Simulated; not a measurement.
**S_Si in Si (Fd-3m), charge +1**

How does the lattice of Si (Fd-3m) respond to S_Si at charge +1, and which states lie at the filling edge? The model is a cell of 432 host atoms with 1 Si taken out and 1 S put in.

Method: plane-wave PAW DFT, PBEsol; relaxation and single points of a defect supercell at fixed charge in a uniform background.

Report form: the programs' logs are mostly left out.

## Step 1: Starting point

The cell holds 432 atoms: 431 Si and 1 S. Its edges and angles: a = 23.052 Å, b = 23.052 Å, c = 23.052 Å, α = 60.0°, β = 60.0°, γ = 60.0°. It derives from Si (space group Fd-3m). Nearest the centre at fractional (0.458, 0.458, 0.625): S175 at 0.00 Å, Si176 at 2.35 Å, Si188 at 2.35 Å, Si248 at 2.35 Å, Si178 at 2.35 Å, Si103 at 3.84 Å, Si163 at 3.84 Å, Si105 at 3.84 Å. The cell carries charge +1.

The host's dielectric constants go in as inputs: 13.28 for the electrons alone, 13.28 with the ions, computed on the host (DFPT, PBEsol).

The cell's shortest repeat is 23.1 Å.

The total moment is held at 1 μB.

## Step 2: Geometry, PBEsol

Random displacements of about 0.04 Å break the site symmetry at the start, so that the relaxation can reach a distorted minimum if there is one. Forces are taken at the zone centre alone. The cell holds 1 electron fewer than the neutral one, with a uniform background that keeps it neutral on the whole. The electron count is odd, so at least one spin is unpaired; this run locks the moment at 1 μB.

The input, qp1_M1.relax/input.yaml:

```yaml
crystal:
  lattice:
    - [0.0, 2.7167381, 2.7167381]
    - [2.7167381, 0.0, 2.7167381]
    - [2.7167381, 2.7167381, 0.0]
  atoms:
    - { symbol: Si, position: [0.75, 0.75, 0.75] }
    - { symbol: Si, position: [0.5, 0.5, 0.5] }
  supercell: [6, 6, 6]
  defects: [{ substitution: { at: 174, symbol: S } }]
total_charge: 1
basis:
  ecutwfc: 420
  xc_grid: 2
hamiltonian:
  xc: pbesol
  pseudopotentials: { kind: paw, paw: { folder: soft_1 }, xc_functional: pbe }
kpoints:
  mp_grid: { grid: [1, 1, 1] }
magnetization:
  spin_polarized: true
  initial_magnetization: 1
  spin_locking: { lock_magnetization: hard }
scf:
  occupations: { method: fixed }
  max_iter: 60
output:
  forces: true
  charged_corrections:
    epsilon: 13.28
    static_epsilon: 13.28
    defect_position: [0.458333, 0.458333, 0.625]
relax:
  f_tol: 0.02
  max_steps: 60
  random_displacement: { amplitude: 0.04, seed: 1560 }
checkpoint:
  write: "../qp1_M1.relax.run"
  compress: false
  write_wavefunctions: true
  write_every: 100000
```

The run is started by

```bash
dft run input.yaml --threads 32 --pin off --max-ram 84787MiB --backend cuda --events-out ev --progress --plain --runs-dir out --max-vram 78GiB
```

The job ended after 27 s (1 × NVIDIA GB200 with 32 threads of Arm Neoverse V2, shared host; peak memory 11 GiB; 1.7 min of CPU time).

The steps of the relaxation:

```
step  energy less that of the first step (eV)  largest force component (eV/Å)
   1                                   0.0000                          1.0137
   2                                  -4.4410                          0.3153
   3                                  -4.7752                          0.0153
   4                                  -4.7752                          0.0152
```

The atoms that moved most (Å, from the sites as typed, ahead of the random displacement):

```
 atom      dx      dy      dz  length
Si248  -0.050   0.050   0.050   0.086
Si178   0.046   0.051  -0.050   0.085
Si188   0.048  -0.049   0.046   0.083
Si176  -0.047  -0.048  -0.048   0.083
Si165  -0.027   0.005  -0.004   0.028
Si103   0.028  -0.002  -0.003   0.028
Si115   0.002  -0.004  -0.027   0.028
Si247   0.027   0.003   0.002   0.027
```

The largest force component ends at 0.0152 eV/Å, within the tolerance of 0.02 eV/Å. The energy fell by 4.78 eV, counted from the randomly displaced start.

Neighbours of S175 at the end:

```
 atom  distance (Å)
Si176         2.435
Si188         2.437
Si178         2.438
Si248         2.438
Si163         3.844
Si235         3.845
Si105         3.845
Si247         3.845
Si177         3.845
Si173         3.845
Si187         3.846
Si185         3.846
Si103         3.846
Si245         3.847
Si165         3.848
Si115         3.848
```

## Step 3: Single point

The input, qp1_M1.gamma/input.yaml:

```yaml
crystal:
  checkpoint: "../qp1_M1.relax.run"
  host: checkpoint
total_charge: 1
basis:
  ecutwfc: 420
  xc_grid: 2
hamiltonian:
  xc: pbesol
  pseudopotentials: { kind: paw, paw: { folder: soft_1 }, xc_functional: pbe }
kpoints:
  mp_grid: { grid: [1, 1, 1] }
magnetization:
  spin_polarized: true
  initial_magnetization: 1
  spin_locking: { lock_magnetization: hard }
scf:
  occupations: { method: fixed }
  max_iter: 60
output:
  forces: true
  charged_corrections:
    epsilon: 13.28
    static_epsilon: 13.28
    defect_position: [0.458333, 0.458333, 0.625]
  eigenvalues: true
checkpoint:
  read: "../qp1_M1.relax.run"
  write: "../qp1_M1.gamma.run"
  compress: false
  write_wavefunctions: false
  write_every: 100000
```

Wall time 8 s (1 × NVIDIA GB200 with 32 threads); peak memory 6.6 GiB; 26 s of CPU time.

The largest moments in the atoms' spheres: S175 0.04, Si188 0.04, Si248 0.04, Si178 0.04, Si176 0.04, Si198 0.00 μB.

## Step 4: Single point

The energy is taken again at one point at (¼, ¼, ¼), on the same structure. This run also reports how far each state near the gap is spread, and the spin density at the nuclei.

The sampling is now one point at (¼, ¼, ¼).

qp1_M1.quarter/input.yaml, as its differences from qp1_M1.gamma/input.yaml of step 3:

```diff
@@ -11,3 +11,3 @@
 kpoints:
-  mp_grid: { grid: [1, 1, 1] }
+  mp_grid: { grid: [1, 1, 1], shift: [0.25, 0.25, 0.25] }
 magnetization:
@@ -26,5 +26,7 @@
   eigenvalues: true
+  eigenstates: { localisation: true }
+  efg: {}
 checkpoint:
   read: "../qp1_M1.relax.run"
-  write: "../qp1_M1.gamma.run"
+  write: "../qp1_M1.quarter.run"
   compress: false
```

Wall time 54 s (1 × NVIDIA GB200 with 32 threads); peak memory 11 GiB.

Under PBEsol at one point at (¼, ¼, ¼) the largest force component on this structure is 0.04 eV/Å.

From eigenstates.tsv, first k-point; energies on the run's zero. The participation number counts the atoms that a state is spread over, of 432; bands count from 0.

```
spin  band  energy (eV)  occupation  participation  largest share on  share
down   858        5.806        1.00          368.7             Si109   0.00
down   859        5.869        1.00          397.5             Si398   0.00
down   860        5.870        1.00          397.0             Si278   0.00
down   861        5.902        1.00          395.7             Si421   0.00
down   862        6.119        1.00          416.9             Si421   0.00
down   863        6.119        1.00          416.7             Si421   0.00
down   864        6.483        0.00           36.5             Si188   0.07
down   865        6.747        0.00          381.5              S175   0.01
down   866        6.748        0.00          382.1              S175   0.01
down   867        6.765        0.00          335.4             Si176   0.02
down   868        6.801        0.00          398.4             Si178   0.01
  up   859        5.869        1.00          396.1             Si398   0.00
  up   860        5.869        1.00          395.6             Si278   0.00
  up   861        5.901        1.00          394.3             Si421   0.00
  up   862        6.118        1.00          416.2             Si421   0.00
  up   863        6.118        1.00          416.1             Si421   0.00
  up   864        6.386        1.00           31.4             Si188   0.08
  up   865        6.740        0.00          346.3              S175   0.01
  up   866        6.740        0.00          347.4              S175   0.01
  up   867        6.755        0.00          300.7             Si176   0.02
  up   868        6.794        0.00          386.3             Si178   0.01
  up   869        6.794        0.00          386.4             Si188   0.01
```

Under PBEsol at one point at (¼, ¼, ¼), the highest filled state is spin up, spread over 31 of 432 atoms, and the lowest empty one, 0.10 eV above it, is spin down, spread over 36 of 432 atoms.

The largest moments in the atoms' spheres: Si188 0.04, Si248 0.04, Si178 0.04, S175 0.04, Si176 0.03, Si198 0.00 μB.

Contact couplings A = (2/3) μ0 ge μB gN μN ρs / (2S h), for each element's most abundant magnetic isotope:

```
 atom  isotope  distance from the centre (Å)  contact spin density (e/Å³)  A (MHz)
 S175      33S                          0.00                         5.45    277.3
Si188     29Si                          2.44                        0.198    -26.1
Si248     29Si                          2.44                        0.195    -25.7
Si178     29Si                          2.44                        0.194    -25.6
 Si55     29Si                          7.68                        0.115    -15.1
Si195     29Si                          7.68                        0.114    -15.1
Si295     29Si                          7.68                        0.114    -15.1
 Si35     29Si                          7.68                        0.114    -15.0
Si155     29Si                          7.68                        0.114    -15.0
Si315     29Si                          7.68                        0.114    -15.0
```

From the caveats of place-levels on the PBEsol run of this state at one point at (¼, ¼, ¼), each cut to its opening words:

- charge +1 (1 μB): how wide its charge is, is not read beside other atoms or cores, and a band state would take no correction

## Step 5: Outcome

- charge: +1
- total moment: 1.00 μB, locked in the input
- energy gained in the first finished relaxation of this state as set up: 4.78 eV, from the randomly displaced start
- largest displacement from the ideal sites: 0.09 Å
- neighbours of S175: Si 2.44, Si 2.44, Si 2.44, Si 2.44, Si 3.84, Si 3.84, Si 3.84, Si 3.84, Si 3.84, Si 3.85, Si 3.85, Si 3.85, Si 3.85, Si 3.85 Å
- correction by place-levels, image charge and alignment (PBEsol): 0.08 eV
- move of S175 off its site: 0.00 Å
- largest moment in an atom's sphere: 0.04 μB on S175, 0.0 Å from the centre; 4 others come within a tenth of that
- highest filled state at the first k-point: spin up, spread over 31 of 432 atoms
- lowest empty state at the first k-point: 0.10 eV above it, spin down, spread over 36 of 432 atoms
- largest moment in an atom's sphere: 0.04 μB on Si188, 2.4 Å from the centre; 3 others come within a tenth of that
- largest contact hyperfine coupling: 277 MHz (33S, S175)

In words: At charge +1 the cell relaxes by 4.78 eV from its start (a figure that depends in part on that start) in its first finished relaxation; after the last one (PBEsol) atoms stand up to 0.09 Å from the ideal sites; at the first k-point the highest filled state is spread over 31 of 432 atoms and the lowest empty one lies 0.10 eV above it. place-levels (PBEsol) holds charge +1 at 1 μB, and puts (+2/+1) at 0.00 eV (with band filling) above the valence top, with a gap of 0.46 eV. The energy fell by 4.775 eV from the randomly displaced start; against the sites as typed, Si248 ends farthest off, by 0.09 Å. Limits: one k-point off the zone centre stands for the whole zone; PBEsol makes the gap too small and tends to spread out bound carriers.

[Logs are printed without paths, hosts, clocks, repeated set-up lines and the standing remarks that a program may print on its own settings, such as how far it seeks lower states.]

[Hosts, paths, dates, database ids (printed as entryN), source tags and the programs' standing remarks are cut or masked in the printed files.]

[A defect's name tells the site on which it was built; relaxed atoms can leave that site.]

[For some hosts the program warned that the k-mesh of the response run may be too coarse for force constants and the static dielectric constant; such warnings are not shown here.]
